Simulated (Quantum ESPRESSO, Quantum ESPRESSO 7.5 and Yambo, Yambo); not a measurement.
# FeS2 (Marcasite): G0W0 with Yambo, start to end

How does a plane-wave GW calculation on FeS2 (Marcasite) run from the first input to the gap?

Main program and level: Quantum ESPRESSO 7.5 and Yambo 5.3.0; PBE and many-body steps on it, plane waves.

This is a report of a sequence of runs, with most program output left out.

The database entry behind the starting cell differs from later determinations by our own check (an axis about 0.6 % short against later determinations), so it need not match the best structure at ambient conditions.

## Step 1: Set-up

Symmetry: Pnnm, No. 58, orthorhombic system. The conventional cell has a = 4.440 Å, b = 5.390 Å, c = 3.370 Å, α = 90.00°, β = 90.00°, γ = 90.00°. Nearest to Fe lie 6 S at 2.21 to 2.24 Å. S has 3 Fe at 2.21 to 2.24 Å and 1 S at 2.25 Å nearest. Farther neighbours and most contacts between anions are not listed.

The cell and positions come from the Crystallography Open Database and are kept as given unless a step says otherwise.

## Step 2: Ground state

This step: Quantum ESPRESSO 7.5; DFT, PBE, plane waves, norm-conserving pseudopotentials.

The ground-state density comes first.

pw.in reads:

```
&control
  calculation = 'scf'
  prefix = 'x'
  outdir = 'o'
  pseudo_dir = 'pseudo'
/
&system
  ibrav = 0
  nat = 6
  ntyp = 2
  ecutwfc = 82.0
  nbnd = 35
  force_symmorphic = .true.
/
&electrons
  conv_thr = 1e-10
  electron_maxstep = 80
  mixing_beta = 0.5
/
ATOMIC_SPECIES
  Fe 55.845 Fe.upf
  S 32.06 S.upf
CELL_PARAMETERS angstrom
  4.4400000000 0.0000000000 0.0000000000
  0.0000000000 5.3900000000 0.0000000000
  0.0000000000 0.0000000000 3.3700000000
ATOMIC_POSITIONS crystal
  Fe 0.0000000000 0.0000000000 0.0000000000
  Fe 0.5000000000 0.5000000000 0.5000000000
  S 0.2030000000 0.3750000000 0.0000000000
  S 0.2970000000 0.8750000000 0.5000000000
  S 0.7970000000 0.6250000000 0.0000000000
  S 0.7030000000 0.1250000000 0.5000000000
K_POINTS automatic
  6 4 6 0 0 0
```

On the command line:

```sh
OMP_NUM_THREADS=1 mpirun -n 4 pw.x -nk 4 -in pw.in > pw.out
```

Elapsed: 78 s, on 4 MPI ranks of Arm Neoverse V1, shared host; peak memory 0.57 GiB.

This step gave:

```
total energy               : -8025.4771 eV
gap                        : 0.8366 eV
k of the valence top       : 0.3333, 0, 0.1667
k of the conduction bottom : 0, -0.5, -0.5
least direct gap           : 1.128 eV
```

The gap is indirect, with the least direct gap 0.29 eV higher.

## Step 3: Bands along the symmetry lines

Levels along a band path, at the cheap level, show where the edges lie and whether the meshes to come will hold them.

pw.in reads:

```
&control
  calculation = 'bands'
  prefix = 'x'
  outdir = 'o'
  pseudo_dir = 'pseudo'
/
&system
  ibrav = 0
  nat = 6
  ntyp = 2
  ecutwfc = 82.0
  nbnd = 34
  force_symmorphic = .true.
/
&electrons
  conv_thr = 1e-9
  electron_maxstep = 80
  diago_full_acc = .true.
  diago_thr_init = 5e-6
/
ATOMIC_SPECIES
  Fe 55.845 Fe.upf
  S 32.06 S.upf
CELL_PARAMETERS angstrom
  4.4400000000 0.0000000000 0.0000000000
  0.0000000000 5.3900000000 0.0000000000
  0.0000000000 0.0000000000 3.3700000000
ATOMIC_POSITIONS crystal
  Fe 0.0000000000 0.0000000000 0.0000000000
  Fe 0.5000000000 0.5000000000 0.5000000000
  S 0.2030000000 0.3750000000 0.0000000000
  S 0.2970000000 0.8750000000 0.5000000000
  S 0.7970000000 0.6250000000 0.0000000000
  S 0.7030000000 0.1250000000 0.5000000000
K_POINTS crystal
  100
  0.00000000 0.00000000 0.00000000 1
  0.06250000 0.00000000 0.00000000 1
  0.12500000 0.00000000 0.00000000 1
  0.18750000 0.00000000 0.00000000 1
  0.25000000 0.00000000 0.00000000 1
  0.31250000 0.00000000 0.00000000 1
  0.37500000 0.00000000 0.00000000 1
  0.43750000 0.00000000 0.00000000 1
  0.50000000 0.00000000 0.00000000 1
  0.50000000 0.06250000 0.00000000 1
  0.50000000 0.12500000 0.00000000 1
  0.50000000 0.18750000 0.00000000 1
  0.50000000 0.25000000 0.00000000 1
  0.50000000 0.31250000 0.00000000 1
  0.50000000 0.37500000 0.00000000 1
  0.50000000 0.43750000 0.00000000 1
  0.50000000 0.50000000 0.00000000 1
  0.43750000 0.50000000 0.00000000 1
  0.37500000 0.50000000 0.00000000 1
  0.31250000 0.50000000 0.00000000 1
  0.25000000 0.50000000 0.00000000 1
  0.18750000 0.50000000 0.00000000 1
  0.12500000 0.50000000 0.00000000 1
  0.06250000 0.50000000 0.00000000 1
  0.00000000 0.50000000 0.00000000 1
  0.00000000 0.43750000 0.00000000 1
  0.00000000 0.37500000 0.00000000 1
  0.00000000 0.31250000 0.00000000 1
  0.00000000 0.25000000 0.00000000 1
  0.00000000 0.18750000 0.00000000 1
  0.00000000 0.12500000 0.00000000 1
  0.00000000 0.06250000 0.00000000 1
  0.00000000 0.00000000 0.00000000 1
  0.00000000 0.00000000 0.06250000 1
  0.00000000 0.00000000 0.12500000 1
  0.00000000 0.00000000 0.18750000 1
  0.00000000 0.00000000 0.25000000 1
  0.00000000 0.00000000 0.31250000 1
  0.00000000 0.00000000 0.37500000 1
  0.00000000 0.00000000 0.43750000 1
  0.00000000 0.00000000 0.50000000 1
  0.06250000 0.00000000 0.50000000 1
  0.12500000 0.00000000 0.50000000 1
  0.18750000 0.00000000 0.50000000 1
  0.25000000 0.00000000 0.50000000 1
  0.31250000 0.00000000 0.50000000 1
  0.37500000 0.00000000 0.50000000 1
  0.43750000 0.00000000 0.50000000 1
  0.50000000 0.00000000 0.50000000 1
  0.50000000 0.06250000 0.50000000 1
  0.50000000 0.12500000 0.50000000 1
  0.50000000 0.18750000 0.50000000 1
  0.50000000 0.25000000 0.50000000 1
  0.50000000 0.31250000 0.50000000 1
  0.50000000 0.37500000 0.50000000 1
  0.50000000 0.43750000 0.50000000 1
  0.50000000 0.50000000 0.50000000 1
  0.43750000 0.50000000 0.50000000 1
  0.37500000 0.50000000 0.50000000 1
  0.31250000 0.50000000 0.50000000 1
  0.25000000 0.50000000 0.50000000 1
  0.18750000 0.50000000 0.50000000 1
  0.12500000 0.50000000 0.50000000 1
  0.06250000 0.50000000 0.50000000 1
  0.00000000 0.50000000 0.50000000 1
  0.00000000 0.43750000 0.50000000 1
  0.00000000 0.37500000 0.50000000 1
  0.00000000 0.31250000 0.50000000 1
  0.00000000 0.25000000 0.50000000 1
  0.00000000 0.18750000 0.50000000 1
  0.00000000 0.12500000 0.50000000 1
  0.00000000 0.06250000 0.50000000 1
  0.00000000 0.00000000 0.50000000 1
  0.50000000 0.00000000 0.00000000 1
  0.50000000 0.00000000 0.06250000 1
  0.50000000 0.00000000 0.12500000 1
  0.50000000 0.00000000 0.18750000 1
  0.50000000 0.00000000 0.25000000 1
  0.50000000 0.00000000 0.31250000 1
  0.50000000 0.00000000 0.37500000 1
  0.50000000 0.00000000 0.43750000 1
  0.50000000 0.00000000 0.50000000 1
  0.00000000 0.50000000 0.00000000 1
  0.00000000 0.50000000 0.06250000 1
  0.00000000 0.50000000 0.12500000 1
  0.00000000 0.50000000 0.18750000 1
  0.00000000 0.50000000 0.25000000 1
  0.00000000 0.50000000 0.31250000 1
  0.00000000 0.50000000 0.37500000 1
  0.00000000 0.50000000 0.43750000 1
  0.00000000 0.50000000 0.50000000 1
  0.50000000 0.50000000 0.00000000 1
  0.50000000 0.50000000 0.06250000 1
  0.50000000 0.50000000 0.12500000 1
  0.50000000 0.50000000 0.18750000 1
  0.50000000 0.50000000 0.25000000 1
  0.50000000 0.50000000 0.31250000 1
  0.50000000 0.50000000 0.37500000 1
  0.50000000 0.50000000 0.43750000 1
  0.50000000 0.50000000 0.50000000 1
```

The job ended after 32 s (4 MPI ranks; peak memory 0.34 GiB).

Numbers from this step:

| Item | Value |
| --- | --- |
| gap | 0.7870 eV |
| k of the valence top | 0.4375, 0, 0 |
| k of the conduction bottom | 0, 0.5, 0.5 |
| least direct gap | 1.118 eV |

The gap is 0.787 eV, −0.050 eV from the run before at this level.

The electronic bands at the labelled points (eV, zero at the top of the highest filled band):

```tsv
point	band 25	band 26	band 27	band 28	band 29	band 30	band 31	band 32
Γ	-1.02	-0.84	-0.80	-0.55	1.11	1.37	2.63	3.03
halfway	-0.90	-0.79	-0.79	-0.37	1.55	1.65	1.96	2.18
X	-0.73	-0.73	-0.14	-0.14	1.73	1.73	1.81	1.81
halfway	-0.87	-0.87	-0.48	-0.48	1.70	1.70	1.84	1.84
S	-1.20	-1.20	-0.97	-0.97	1.33	1.33	1.92	1.92
halfway	-0.89	-0.89	-0.51	-0.51	1.40	1.40	2.34	2.34
Y	-0.89	-0.89	-0.36	-0.36	1.08	1.08	2.39	2.39
halfway	-1.01	-0.78	-0.64	-0.54	1.04	1.21	2.59	2.75
Γ	-1.02	-0.84	-0.80	-0.55	1.11	1.37	2.63	3.03
halfway	-1.04	-1.00	-0.19	-0.07	1.53	1.57	1.60	2.42
Z	-0.96	-0.96	-0.41	-0.41	1.42	1.42	1.63	1.63
halfway	-0.89	-0.89	-0.37	-0.37	1.25	1.25	1.74	1.74
U	-0.83	-0.83	-0.35	-0.35	1.46	1.46	1.82	1.82
halfway	-0.95	-0.95	-0.35	-0.35	1.51	1.51	1.73	1.73
R	-0.67	-0.67	-0.37	-0.37	1.53	1.53	2.04	2.04
halfway	-1.14	-1.14	-0.38	-0.38	1.15	1.15	2.21	2.21
T	-1.50	-1.50	-0.38	-0.38	0.79	0.79	2.17	2.17
halfway	-1.05	-1.05	-0.40	-0.40	1.04	1.04	2.01	2.01
Z	-0.96	-0.96	-0.41	-0.41	1.42	1.42	1.63	1.63
jump to X	-0.73	-0.73	-0.14	-0.14	1.73	1.73	1.81	1.81
halfway	-0.94	-0.94	-0.27	-0.27	1.01	1.01	2.14	2.14
U	-0.83	-0.83	-0.35	-0.35	1.46	1.46	1.82	1.82
jump to Y	-0.89	-0.89	-0.36	-0.36	1.08	1.08	2.39	2.39
halfway	-0.99	-0.99	-0.05	-0.05	1.30	1.30	1.89	1.89
T	-1.50	-1.50	-0.38	-0.38	0.79	0.79	2.17	2.17
jump to S	-1.20	-1.20	-0.97	-0.97	1.33	1.33	1.92	1.92
```

## Step 4: Empty states on the mesh, 4×2×4 mesh, 113 bands

The sums over transitions need many empty states on a uniform mesh; this step solves for them.

pw.in reads:

```
&control
  calculation = 'nscf'
  prefix = 'x'
  outdir = 'o'
  pseudo_dir = 'pseudo'
/
&system
  ibrav = 0
  nat = 6
  ntyp = 2
  ecutwfc = 82.0
  nbnd = 113
  force_symmorphic = .true.
/
&electrons
  conv_thr = 1e-9
  electron_maxstep = 80
  diago_full_acc = .true.
  diago_thr_init = 5e-6
/
ATOMIC_SPECIES
  Fe 55.845 Fe.upf
  S 32.06 S.upf
CELL_PARAMETERS angstrom
  4.4400000000 0.0000000000 0.0000000000
  0.0000000000 5.3900000000 0.0000000000
  0.0000000000 0.0000000000 3.3700000000
ATOMIC_POSITIONS crystal
  Fe 0.0000000000 0.0000000000 0.0000000000
  Fe 0.5000000000 0.5000000000 0.5000000000
  S 0.2030000000 0.3750000000 0.0000000000
  S 0.2970000000 0.8750000000 0.5000000000
  S 0.7970000000 0.6250000000 0.0000000000
  S 0.7030000000 0.1250000000 0.5000000000
K_POINTS automatic
  4 2 4 0 0 0
```

The job ended after 38 s (4 MPI ranks; peak memory 0.51 GiB).

This step gave:

- gap: 0.8285 eV
- k of the valence top: 0.25, 0, 0.25
- k of the conduction bottom: 0, -0.5, -0.5
- least direct gap: 1.171 eV
- k points computed: 18
- lowest point of the top converged band, above the valence top: 47.19 eV

On this mesh the gap is 0.829 eV.

## Step 5: Conversion and set-up

This step: Yambo 5.3.0; conversion and set-up on PBE, plane waves, norm-conserving pseudopotentials.

The states are converted to the many-body program's format and the q mesh is built.

On the command line:

```sh
(cd o/x.save; p2y > p2y.log; mv SAVE ../..); yambo > setup.log
```

## Step 6: Screening and self-energy, 4×2×4 mesh, 113 bands, screening to 95.2 eV

G0W0 replaces the xc potential by the self-energy, built once from these orbitals. Only a window of levels is corrected, while the sums run over the empty bands that the input names.

This step: G0W0 on PBE, plane waves, norm-conserving pseudopotentials.

gw1.in reads:

```
HF_and_locXC
gw0
dyson
ppa
em1d
rim_cut
RandQpts= 1000000
RandGvec= 1 RL
EXXRLvcs= 82 Ry
VXCRLvcs= 328 Ry
Chimod= "HARTREE"
% BndsRnXp
 1 | 113 |
%
NGsBlkXp= 7 Ry
% LongDrXp
 1 | 1 | 1 |
%
% GbndRnge
 1 | 113 |
%
DysSolver= "n"
ExtendOut
PPAPntXp= 27.21138 eV
% QPkrange
 1 | 18 | 19 | 36 |
%
```

On the command line:

```sh
OMP_NUM_THREADS=1 mpirun -n 4 yambo -F gw1.in -J gw1 -C gw1 > gw1.log
```

Numbers from this step:

```
G0W0 gap on the mesh                         : 0.5704 eV
starting gap on the mesh                     : 0.8285 eV
k of the valence top                         : 0.25, 0, 0.25
k of the conduction bottom                   : 0, 0, 0
least direct G0W0 gap on the computed points : 0.9766 eV
Z at the valence top                         : 0.7220
Z at the conduction bottom                   : 0.7880
```

The gap on the mesh goes from 0.83 eV to 0.57 eV, a correction of −0.26 eV.

Limits: finite bands, cutoff and mesh; no spin polarisation; d states lean on the start; coarse k mesh. v1 is the top filled band, c1 the lowest empty one. The levels before and after the correction (eV, zero at the valence-band top of each column):

```tsv
	conduction bottom	valence top
Kohn-Sham	0.83	0.00
G0W0	0.57	0.00
```

```tsv
	level	energy (eV)
Kohn-Sham	Γ v3	-0.795
Kohn-Sham	Γ v2	-0.758
Kohn-Sham	Γ v1	-0.508
Kohn-Sham	Γ c1	1.150
Kohn-Sham	Γ c2	1.414
Kohn-Sham	Γ c3	2.669
Kohn-Sham	(0.25 0 0.25) v3	-0.791
Kohn-Sham	(0.25 0 0.25) v2	-0.202
Kohn-Sham	(0.25 0 0.25) v1	0.000
Kohn-Sham	(0.25 0 0.25) c1	1.298
Kohn-Sham	(0.25 0 0.25) c2	1.657
Kohn-Sham	(0.25 0 0.25) c3	1.773
G0W0	Γ v3	-0.682
G0W0	Γ v2	-0.634
G0W0	Γ v1	-0.406
G0W0	Γ c1	0.570
G0W0	Γ c2	1.782
G0W0	Γ c3	2.212
G0W0	(0.25 0 0.25) v3	-0.759
G0W0	(0.25 0 0.25) v2	-0.234
G0W0	(0.25 0 0.25) v1	0.000
G0W0	(0.25 0 0.25) c1	1.536
G0W0	(0.25 0 0.25) c2	1.842
G0W0	(0.25 0 0.25) c3	1.663
```

## Step 7: Where the time went

Times are wall times on the hardware named with each run, good to a factor of about two.

```tsv
step	time	memory (GiB)
ground state	78 s	0.57
bands along the symmetry lines	32 s	0.34
empty states on the mesh	38 s	0.51
```

## Step 8: Summary of results

```
PBE gap                              : 0.79 eV, indirect
G0W0 gap on the mesh                 : 0.57 eV
G0W0 gap over the zone (rigid shift) : 0.53 eV
GW settings                          : 4×2×4 mesh, 113 bands, screening to 95.2 eV, Godby-Needs plasmon pole
known limits                         : not at the basis limit; no spin polarisation; d states lean on the start; coarse k mesh
```

What this shows: G0W0 moves the gap on the mesh from 0.83 eV to 0.57 eV (−0.26 eV), with Z of 0.72 and 0.79 at the edges. The mesh misses the band edges by 0.04 eV in all; a rigid shift gives 0.53 eV for the zone. The dearest step here is «screening and self-energy». Bands and cutoff are finite, so the gap is not at the basis limit. The miss can reach some tenths of an eV and take either sign; the mesh is an error of its own. The 4×2×4 mesh is coarse for this cell, which bears on the long-range parts of exchange and screening. The runs have no spin polarisation. For a closed low-spin shell that is the natural state; where a d or f shell is open it is a constraint, and the gap is then not the crystal's own. With d states at the gap, one-shot GW leans hard on its start.

[Paths, hosts, dates, memory and timing lines, banners, echoed tables and standing remarks are left out of the program output.]

[Logs are printed without paths, hosts, clocks, repeated set-up lines and the standing remarks that a program may print on its own settings, such as how far it seeks lower states.]

[Runs of the session that timed out or met a known fault of the program may be left out.]

[Hosts, paths, dates, database ids (printed as entryN), source tags and the programs' standing remarks are cut or masked in the printed files.]
